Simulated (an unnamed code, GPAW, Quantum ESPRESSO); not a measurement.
# Angle-resolved view of monolayer AlCl3, part 8 of 8

Aim: the bands that angle-resolved photoemission would see on monolayer AlCl3, and the vacuum level.

unnamed code, Quantum ESPRESSO 7.5 and GPAW 26.7.0; DFT, PBEsol, plane-wave PAW, default files, scalar-relativistic (the session's first sound run).

So far, gap on the k-mesh (eV): step 3 (relaxation, PBEsol) 5.65; step 4 (layer-resolved bands, DOS and potential, PBEsol) 5.55; step 5 (the same cell in Quantum ESPRESSO) 5.52; step 9 (the same cell in GPAW, PBEsol, GPAW) 5.55.

### 10. GPAW with atomic orbitals (continued)

Level of this step: DFT, PBEsol, PAW datasets of GPAW, numerical atomic orbitals (LCAO), scalar-relativistic (GPAW).

Peaks of A(k,E) at the labelled points: for each region the eleven nearest the zero at most, each over 6 % of that point's highest, and the highest may be left out; weight and spread sum the levels within three half widths or 0.3 eV, so near peaks share levels. Peaks of the spectral function, the first 40 of 99 rows:

```csv
point,weight on,E (eV),A (1/eV),weight near the peak,rms spread of levels (eV)
K,total,-3.52,12.78,3,0.127
K,total,-3.26,6.874,3,0.127
K,total,-2.4,12.96,3,0.087
K,total,-2.2,7.439,4,0.178
K,total,-1.96,6.891,2,0.125
K,total,-1.24,6.982,2,0.118
K,total,-1,8.051,4,0.164
K,total,-0.84,13.91,5,0.155
K,total,-0.6,13.66,5,0.197
K,total,-0.3,7.591,4,0.205
K,total,-0.1,13.22,3,0.098
K,top,-3.52,3.865,0.893,0.126
K,top,-3.26,1.982,0.893,0.126
K,top,-2.4,4.044,0.931,0.087
K,top,-2.2,2.279,1.225,0.177
K,top,-1.96,2.038,0.6,0.125
K,top,-1.24,2.345,0.692,0.118
K,top,-1,2.791,1.298,0.163
K,top,-0.84,4.271,1.639,0.158
K,top,-0.6,4.61,1.607,0.195
K,top,-0.3,2.482,1.38,0.205
K,top,-0.1,4.731,1.042,0.096
K,middle,-3.52,2.391,0.635,0.133
K,middle,-3.26,1.771,0.635,0.133
K,middle,-2.4,2.395,0.562,0.088
K,middle,-2.2,1.421,0.747,0.178
K,middle,-1.96,1.274,0.378,0.125
K,middle,-1.24,0.912,0.205,0.113
K,middle,-1,0.744,0.565,0.166
K,middle,-0.84,2.396,0.668,0.136
K,middle,-0.6,1.633,0.741,0.204
K,middle,-0.3,1.057,0.417,0.199
K,middle,-0.1,1.053,0.3,0.104
Γ,total,-4.24,6.42,1,0
Γ,total,-3.62,8.301,3,0.058
Γ,total,-3.5,13.72,3,0.058
Γ,total,-2.96,12.57,2,0.003
Γ,total,-1.64,6.841,2,0.139
Γ,total,-1.36,7.701,4,0.187
Γ,total,-1.18,13.64,3,0.085
```

From the valence-band maximum. Planar mean, electrostatic potential against z:

z (Å), planar mean, electrostatic potential (eV) and a bar from the least value:
```
      0.0        7.6 ##############################
      0.5        7.6 ##############################
      1.0        7.6 ##############################
      1.5        7.6 ##############################
      2.0        7.6 ##############################
      2.5        7.6 ##############################
      3.0        7.6 ##############################
      3.5        7.6 ##############################
      4.0        7.6 ##############################
      4.5        7.6 ##############################
      5.0        7.6 ##############################
      5.5        7.6 ##############################
      6.0        7.4 ##############################
      6.5        6.2 ############################
      7.0       -0.3 ###################
      7.5      -13.4 
      8.0       -2.9 ###############
      8.5       -1.9 ################
      9.0       -2.8 ###############
      9.5       -1.3 #################
     10.0      -11.8 ##
     10.5       -4.5 #############
     11.0        5.3 ###########################
     11.5        7.2 ##############################
     12.0        7.5 ##############################
     12.5        7.6 ##############################
     13.0        7.6 ##############################
     13.5        7.6 ##############################
     14.0        7.6 ##############################
     14.5        7.6 ##############################
     15.0        7.6 ##############################
     15.5        7.6 ##############################
     16.0        7.6 ##############################
     16.5        7.6 ##############################
     17.0        7.6 ##############################
     17.5        7.6 ##############################
```

The DOS has structure finer than the step of the table below, so its rows give means over 1 eV, whole bins alone (the curve runs from -16.0 to 7.93 eV). Peaks (eV: height): -13.4: 14.5, -13.1: 14.1, -3.0: 10.8, -1.2: 14.2, -0.9: 20.1, -0.2: 15.6, 5.8: 8.36.

DOS against E, zero at the valence-band maximum; means over each step:

```csv
E (eV),DOS (states/eV/cell)
-15,0.580
-14,4.08
-13,7.34
-12,0
-11,0
-10,0
-9,0
-8,0
-7,0
-6,0.226
-5,2.08
-4,4.37
-3,5.99
-2,4.43
-1,11.9
0,7.00
1,0
2,0
3,0
4,0
5,0.00777
6,3.99
7,0.0373
```

Levels are drawn here with a half width of 0.05 eV, so heights of A(k,E) don't compare between steps with other widths.

### 11. One cell, several programs

Same cell, functional and SCF mesh; potentials, basis and cutoffs are each program's own. Levels count from each run's own zero. The LCAO run uses a double-zeta polarised basis, which isn't converged: its levels can miss those of plane waves by tenths of an eV or more, filled ones included.

```csv
quantity,unnamed code,QE,GPAW,GPAW LCAO
"ionisation potential, upper face (eV)",7.88,7.88,7.88,7.56
level at K (eV),-0.59,-0.59,-0.59,-0.60
level at K (eV),-0.31,-0.30,-0.31,-0.31
level at K (eV),-0.10,-0.10,-0.10,-0.10
level at K (eV),-0.10,-0.10,-0.10,-0.10
level at Γ (eV),-0.16,-0.16,-0.16,-0.16
level at Γ (eV),-0.15,-0.15,-0.15,-0.16
level at Γ (eV),-0.04,-0.04,-0.04,-0.05
level at Γ (eV),-0.04,-0.04,-0.04,-0.05
level at M (eV),-0.56,-0.55,-0.56,-0.56
level at M (eV),-0.47,-0.47,-0.47,-0.45
level at M (eV),-0.27,-0.27,-0.27,-0.27
level at M (eV),0.00,0.00,0.00,0.00
```

### 12. What came out

```json
{
 "ionisation potential": "7.88 eV",
 "electron affinity (Kohn–Sham)": "2.33 eV"
}
```

What this shows: The valence top of monolayer AlCl3 lies 7.88 eV below the vacuum and the lowest empty level 2.33 eV. The gap on the path is direct at M. The scalar-relativistic gap is 0.40 eV wider than in the crystal as given, the usual direction, since the bands that disperse along the stacking narrow in few sheets; relaxation of the sheet may add to it. At 21.2 eV the valence spectrum has its highest listed peaks within 10.8 eV at 0.2 eV (Cl 3p), 0.8 eV (Cl 3p), 1.8 eV (Cl 3p), 2.9 eV (Cl 3p) and 3.4 eV (Cl 3p). At 1486.7 eV the valence spectrum has its highest listed peaks within 13 eV at 0.2 eV (Cl 3p) and 0.8 eV (Cl 3p), and the deeper Cl 3s line at 13.0 eV is higher still. The shell named is the one with most of the intensity, cross sections included, not always the one with most states there. In the main run, from 1486.7 eV towards hard X-rays the Cl 3s share grows by 32 points, as its cross section falls more slowly with photon energy than those of the shells it gains on. The plane-wave programs agree on the ionisation potential, upper face to 0.01 eV. Over the 12 levels in this table, those of QE differ from the unnamed code's by 0.002 eV on average and 0.003 eV at most, matching each to the nearest level within 0.3 eV. Over the 12 levels in this table, those of GPAW differ from the unnamed code's by 0.000 eV on average and 0.001 eV at most, matching each to the nearest level within 0.3 eV. Over the 12 levels in this table, those of GPAW LCAO differ from the unnamed code's by 0.005 eV on average and 0.019 eV at most, matching each to the nearest level within 0.3 eV. The in-plane lattice is the parent's, not this functional's own, and band edges are sensitive to such strain. The affinity uses the Kohn–Sham gap, which is too small, so the true affinity is lower and the true ionisation potential usually higher.

Wall times in the study that this comes from, which may hold more runs than are used here (AlCl3, 8 atoms), on shared hosts:

| program | run | level | k-mesh | cutoff | hardware | wall time |
| --- | --- | --- | --- | --- | --- | --- |
| unnamed code | SCF, states at listed k-points, fields at the nuclei and DOS | PBEsol | 6×6×1 | 420 eV | 8 threads of Arm Neoverse V2 | 7.5 s |

Each time is that of one step. Some steps read the files of earlier runs, which need not all be listed here.

[Logs are printed without paths, hosts, clocks, repeated set-up lines and the standing remarks that a program may print on its own settings, such as how far it seeks lower states.]

[Hosts, paths, dates, database ids (printed as entryN), source tags and the programs' standing remarks are cut or masked in the printed files.]

[Maps of the electrostatic potential energy from the unnamed code leave out the sawtooth potential of an applied field or a dipole correction, so their vacuum need not be flat; work functions include it.]
